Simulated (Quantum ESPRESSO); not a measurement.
**SiC (Moissanite 3C): zone-centre phonons**

Which modes does SiC (Moissanite 3C) have at the zone centre?

Calculated with Quantum ESPRESSO 7.5; DFT LDA, scalar-relativistic, plane waves, JTH PAW pseudopotentials.

**Measured values to reproduce.**

“On melting of silicon carbide under pressure” (2012, arxiv:1210.3244) quotes from earlier work for SiC, 3C polytype (zincblende) (single crystals from silicon oxide and carbon black reaction at 2800 K, annealed in air): lattice constant a (a of cubic 3C-SiC starting crystals) 4.357 Å [Starting-material characterisation; no method, uncertainty or temperature given].

For SiC, 3C (beta, cubic zinc blende) (literature average; scatter up to 0.2), “Infrared properties of SiC particles” (1999, arxiv:astro-ph/9903031) quotes earlier work: ε∞ (high-frequency dielectric constant) 6.49 [average of published experimental values; polytype label garbled in the row, 3C inferred …].

For SiC, 3C (zinc blende) (high-purity CVD 3C-SiC wafer, 292 K), “Optical properties of silicon carbide for astrophysical applications I. New laboratory infrared reflectance spectra and optical constants” (2008, arxiv:0803.1210) gives, by FTIR reflectance, classical dispersion analysis: infrared mode (TO at Gamma) about 797.5 cm⁻¹ [TO position from reflectance band and dispersion fit; imperfect surface polish].

## Step 1: Set-up

Symmetry: F-43m, No. 216, cubic system. Conventional cell: a = 4.358 Å, b = 4.358 Å, c = 4.358 Å, α = 90.00°, β = 90.00°, γ = 90.00°. Si has 4 C at 1.89 Å nearest. Nearest to C lie 4 Si at 1.89 Å. Farther neighbours are not listed.

Structure file:

```
CELL_PARAMETERS angstrom
-2.17900 0.00000 2.17900
0.00000 2.17900 2.17900
-2.17900 2.17900 0.00000
ATOMIC_POSITIONS crystal
Si 0.00000 0.00000 0.00000
C 0.25000 0.25000 0.25000
```

## Step 2: A first look

Before anything dear is run, a loose run with smearing shows whether this is a metal and how far the cell is from rest.

Contents of probe.in:

```
&CONTROL
  calculation = 'scf'
  prefix      = 'x'
  outdir      = './tmp'
  pseudo_dir  = './pseudo'
  tprnfor     = .true.
  tstress     = .true.
  verbosity   = 'high'
/
&SYSTEM
  ibrav       = 2
  celldm(1)   = 8.23542645
  nat         = 2
  ntyp        = 2
  ecutwfc     = 60.0
  ecutrho     = 480.0
  occupations = 'smearing'
  smearing    = 'gaussian'
  degauss     = 0.01
/
&ELECTRONS
  conv_thr         = 1.0d-07
  mixing_beta      = 0.7
  electron_maxstep = 100
/
ATOMIC_SPECIES
 Si     28.0850  Si.upf
 C      12.0110  C.upf
ATOMIC_POSITIONS crystal
 Si     0.000000000   0.000000000   0.000000000
 C      0.250000000   0.250000000   0.250000000
K_POINTS automatic
 8 8 8 0 0 0
```

The run is started by

```
$ OMP_NUM_THREADS=1 mpirun -n 4 pw.x -nk 4 -in probe.in > probe.out
```

Log:

```text
[banners, grids, parts of the stress and lines that vanish by symmetry left out]
Program PWSCF v.7.5
     file Si.upf: wavefunction(s)  0S 0P renormalized
     file C.upf: wavefunction(s)  0S 2P 0P renormalized
[...]
kinetic-energy cutoff     =      60.0000  Ry
     charge density cutoff     =     480.0000  Ry
     scf convergence threshold =      1.0E-07
[...]
Exchange-correlation= SLA PW NOGX NOGC
                           (   1   4   0   0   0   0   0)
[...]
24 Sym. Ops. (no inversion) found
[...]
(     0          1          0      )
                  (     0          0          1      )
[...]
(  0.0000000  1.0000000  0.0000000 )
                  (  0.0000000  0.0000000  1.0000000 )
[...]
(     1          0         -1      )
                  (     0          0         -1      )
[...]
(  0.0000000  1.0000000  0.0000000 )
[...]
(    -1          0          1      )
                  (    -1          0          0      )
[...]
(  0.0000000  0.0000000  1.0000000 )
                  (  0.0000000 -1.0000000  0.0000000 )
[...]
number of k points=    29  Gaussian smearing, width (Ry)=  0.0100
[...]
End of self-consistent calculation
[...]
the Fermi energy is    10.0603 ev
!    total energy              =     -62.50992461 Ry
[...]
convergence has been achieved in   7 iterations
[...]
atom    1 type  1   force =     0.00000000    0.00000000    0.00000000
     atom    2 type  2   force =     0.00000000    0.00000000    0.00000000
[...]
Total force =     0.000000     Total SCF correction =     0.000000
[...]
total   stress  (Ry/bohr**3)                   (kbar)     P=      -47.49
[...]
XML data file, charge density, pseudopotentials, collected wavefunctions

   JOB DONE.
```

It took 2.3 s on 4 MPI ranks of Arm Neoverse V1, shared host; 9 s of CPU time.

This step gave:

* volume per atom: 10.35 Å³
* pressure: -4.749 GPa
* gap on the k-mesh: 1.314 eV

A gap of 1.3 eV opens on this mesh, so the crystal is taken as an insulator; the start stands at -4.7 GPa.

## Step 3: Relaxing the cell and atoms

The relaxation runs at a cutoff a fifth above that of the response, since stress converges more slowly with the basis than frequencies do. Forces and stress are brought to rest with tight thresholds.

Contents of relax.in:

```
&CONTROL
  calculation   = 'vc-relax'
  prefix        = 'x'
  outdir        = './tmp'
  pseudo_dir    = './pseudo'
  tprnfor       = .true.
  tstress       = .true.
  forc_conv_thr = 2.0d-05
  etot_conv_thr = 1.0d-07
  nstep         = 40
/
&SYSTEM
  ibrav       = 2
  celldm(1)   = 8.23542645
  nat         = 2
  ntyp        = 2
  ecutwfc     = 72
  ecutrho     = 576.0
  occupations = 'fixed'
  nbnd        = 6
/
&ELECTRONS
  conv_thr         = 1.0d-11
  mixing_beta      = 0.7
  electron_maxstep = 100
/
&IONS
/
&CELL
  press_conv_thr = 0.2
/
ATOMIC_SPECIES
 Si     28.0850  Si.upf
 C      12.0110  C.upf
ATOMIC_POSITIONS crystal
 Si     0.000000000   0.000000000   0.000000000
 C      0.250000000   0.250000000   0.250000000
K_POINTS automatic
 10 10 10 0 0 0
```

The run is started by

```
$ OMP_NUM_THREADS=1 mpirun -n 4 pw.x -nk 4 -in relax.in > relax.out
```

Log:

```text
[banners, grids, parts of the stress and lines that vanish by symmetry left out]
[banner, memory and clock lines left out]
Program PWSCF v.7.5

[...]
kinetic-energy cutoff     =      72.0000  Ry
     charge density cutoff     =     576.0000  Ry
     scf convergence threshold =      1.0E-11
[...]
energy convergence thresh.=      1.0E-07
     force convergence thresh. =      2.0E-05
     press convergence thresh. =      2.0E-01
     Exchange-correlation= SLA PW NOGX NOGC
                           (   1   4   0   0   0   0   0)
[...]
24 Sym. Ops. (no inversion) found
[...]
number of k points=    47
[...]
End of self-consistent calculation
[...]
highest occupied, lowest unoccupied level (ev):     9.2898   10.6043
!    total energy              =     -62.51004959 Ry
[...]
convergence has been achieved in  11 iterations
[...]
atom    1 type  1   force =     0.00000000    0.00000000    0.00000000
     atom    2 type  2   force =     0.00000000   -0.00000000    0.00000000
     Total force =     0.000000     Total SCF correction =     0.000000
[...]
total   stress  (Ry/bohr**3)                   (kbar)     P=      -47.17
[...]
number of bfgs steps    =   0
[...]
CELL_PARAMETERS (alat=  8.23542645)
[...]
ATOMIC_POSITIONS (crystal)
Si               0.0000000000        0.0000000000        0.0000000000
C                0.2500000000        0.2500000000        0.2500000000
[...]
New effective cutoffs (rho, wfc):  583.84   73.16
[...]
End of self-consistent calculation
[...]
highest occupied, lowest unoccupied level (ev):     9.5971   10.8909
!    total energy              =     -62.51052437 Ry
[...]
convergence has been achieved in   8 iterations
[...]
atom    1 type  1   force =     0.00000000    0.00000000    0.00000000
     atom    2 type  2   force =    -0.00000000    0.00000000   -0.00000000
     Total force =     0.000000     Total SCF correction =     0.000000
[...]
total   stress  (Ry/bohr**3)                   (kbar)     P=        6.29
[...]
number of bfgs steps    =   1
[...]
CELL_PARAMETERS (alat=  8.23542645)
[...]
ATOMIC_POSITIONS (crystal)
Si               0.0000000000        0.0000000000        0.0000000000
C                0.2500000000        0.2500000000        0.2500000000
[...]
New effective cutoffs (rho, wfc):  582.75   73.02
[...]
End of self-consistent calculation
[...]
highest occupied, lowest unoccupied level (ev):     9.5610   10.8572
!    total energy              =     -62.51053231 Ry
[...]
convergence has been achieved in   8 iterations
[...]
atom    1 type  1   force =     0.00000000    0.00000000   -0.00000000
     atom    2 type  2   force =     0.00000000    0.00000000   -0.00000000
     Total force =     0.000000     Total SCF correction =     0.000000
[...]
total   stress  (Ry/bohr**3)                   (kbar)     P=       -0.20
[...]
number of bfgs steps    =   2
[...]
small trust_radius: resetting bfgs history
[...]
CELL_PARAMETERS (alat=  8.23542645)
[...]
ATOMIC_POSITIONS (crystal)
Si              -0.0000000000       -0.0000000000        0.0000000000
C                0.2500000000        0.2500000000        0.2500000000
[...]
New effective cutoffs (rho, wfc):  582.79   73.03
[...]
End of self-consistent calculation
[...]
highest occupied, lowest unoccupied level (ev):     9.5623   10.8584
!    total energy              =     -62.51053232 Ry
[...]
convergence has been achieved in   5 iterations
[...]
atom    1 type  1   force =     0.00000000    0.00000000    0.00000000
     atom    2 type  2   force =     0.00000000    0.00000000    0.00000000
     Total force =     0.000000     Total SCF correction =     0.000000
[...]
total   stress  (Ry/bohr**3)                   (kbar)     P=        0.03
[...]
bfgs converged in   4 scf cycles and   3 bfgs steps
[...]
End of BFGS Geometry Optimization
     Final enthalpy           =     -62.5105323159 Ry
     File ./tmp/x.bfgs deleted, as requested
[...]
CELL_PARAMETERS (alat=  8.23542645)
[...]
ATOMIC_POSITIONS (crystal)
Si              -0.0000000000       -0.0000000000        0.0000000000
C                0.2500000000        0.2500000000        0.2500000000
[...]
Final scf calculation at the relaxed structure.
[...]
kinetic-energy cutoff     =      72.0000  Ry
     charge density cutoff     =     576.0000  Ry
     scf convergence threshold =      1.0E-13
[...]
press convergence thresh. =      2.0E-01
     Exchange-correlation= SLA PW NOGX NOGC
                           (   1   4   0   0   0   0   0)
[...]
24 Sym. Ops. (no inversion) found
[...]
number of k points=    47
[...]
c_bands:  1 eigenvalues not converged
[...]
End of self-consistent calculation
[...]
highest occupied, lowest unoccupied level (ev):     9.5623   10.8584
!    total energy              =     -62.51053229 Ry
[...]
convergence has been achieved in  16 iterations
[...]
atom    1 type  1   force =     0.00000000    0.00000000    0.00000000
     atom    2 type  2   force =     0.00000000    0.00000000    0.00000000
     Total force =     0.000000     Total SCF correction =     0.000000
[...]
total   stress  (Ry/bohr**3)                   (kbar)     P=        0.03
[...]
XML data file, charge density, pseudopotentials, collected wavefunctions
```

The job ended after 11 s (4 MPI ranks).

The steps of the relaxation:

| step | energy less that of the first step (eV) | largest force (eV/Å) | pressure (GPa) | volume (Å³) |
| --- | --- | --- | --- | --- |
| 1 | 0.0000 | 0.0000 | -4.72 | 20.69 |
| 2 | -0.0065 | 0.0000 | 0.63 | 20.20 |
| 3 | -0.0066 | 0.0000 | -0.02 | 20.26 |
| 4 | -0.0066 | 0.0000 | 0.00 | 20.25 |
| 5 | -0.0066 | 0.0000 | 0.00 | 20.25 |

| conventional cell, symmetrised | before | after | change |
| --- | --- | --- | --- |
| a (Å) | 4.358 | 4.327 | -0.7 % |
| b (Å) | 4.358 | 4.327 | -0.7 % |
| c (Å) | 4.358 | 4.327 | -0.7 % |
| volume (Å³/atom) | 10.35 | 10.13 | -2.1 % |

Final coordinates:

```
Si C
1.0
    -2.16349    0.00000    2.16349
     0.00000    2.16349    2.16349
    -2.16349    2.16349    0.00000
Si C
1 1
Direct
  0.00000 0.00000 0.00000
  0.25000 0.25000 0.25000
```

The last row of the table of steps is pw.x's closing run on a basis chosen anew for the final cell, so its energy can jump.

This step gave:

* volume per atom: 10.13 Å³
* pressure: 0.003000 GPa
* gap on the k-mesh: 1.296 eV

The volume changes by -2.1 % from the cell with which this run began.

## Step 4: Self-consistent run for the response

Perturbation theory inherits every error of the wavefunctions, so the threshold is set near the limit of the arithmetic. With a gap, occupations are fixed, which also allows the response to an electric field.

Contents of scf.in:

```
&CONTROL
  calculation = 'scf'
  prefix      = 'x'
  outdir      = './tmp'
  pseudo_dir  = './pseudo'
  tprnfor     = .true.
  tstress     = .true.
/
&SYSTEM
  ibrav       = 2
  celldm(1)   = 8.17680024
  nat         = 2
  ntyp        = 2
  ecutwfc     = 60.0
  ecutrho     = 480.0
  occupations = 'fixed'
  nbnd        = 6
/
&ELECTRONS
  conv_thr         = 1.0d-12
  mixing_beta      = 0.7
  electron_maxstep = 100
/
ATOMIC_SPECIES
 Si     28.0850  Si.upf
 C      12.0110  C.upf
ATOMIC_POSITIONS crystal
 Si     0.000000000   0.000000000   0.000000000
 C      0.250000000   0.250000000   0.250000000
K_POINTS automatic
 12 12 12 0 0 0
```

The run is started by

```
$ OMP_NUM_THREADS=1 mpirun -n 4 pw.x -nk 4 -in scf.in > scf.out
```

Log:

```text
[banners, grids, parts of the stress and lines that vanish by symmetry left out]
[banner, memory and clock lines left out]
Program PWSCF v.7.5

[...]
kinetic-energy cutoff     =      60.0000  Ry
     charge density cutoff     =     480.0000  Ry
     scf convergence threshold =      1.0E-12
[...]
Exchange-correlation= SLA PW NOGX NOGC
                           (   1   4   0   0   0   0   0)
[...]
24 Sym. Ops. (no inversion) found
[...]
number of k points=    72
[...]
c_bands:  4 eigenvalues not converged
     c_bands:  4 eigenvalues not converged
     c_bands:  4 eigenvalues not converged
[...]
End of self-consistent calculation
[...]
highest occupied, lowest unoccupied level (ev):     9.5622   10.8584
!    total energy              =     -62.51049664 Ry
[...]
convergence has been achieved in  13 iterations
[...]
atom    1 type  1   force =    -0.00000000    0.00000000    0.00000000
     atom    2 type  2   force =    -0.00000000   -0.00000000    0.00000000
     Total force =     0.000000     Total SCF correction =     0.000000
[...]
total   stress  (Ry/bohr**3)                   (kbar)     P=       -0.45
[...]
XML data file, charge density, pseudopotentials, collected wavefunctions
```

Elapsed: 5.1 s, on 4 MPI ranks.

This step gave:

| Quantity | Value |
| --- | --- |
| pressure | -0.04500 GPa |

The cell stands at -0.045 GPa, close enough for phonons.

(Continued in part 2 of 2.)

[Host names and launcher messages were left out of these logs when they were recorded.]

[Logs are printed without paths, hosts, clocks, repeated set-up lines and the standing remarks that a program may print on its own settings, such as how far it seeks lower states.]

[Hosts, paths, dates, database ids (printed as entryN), source tags and the programs' standing remarks are cut or masked in the printed files.]
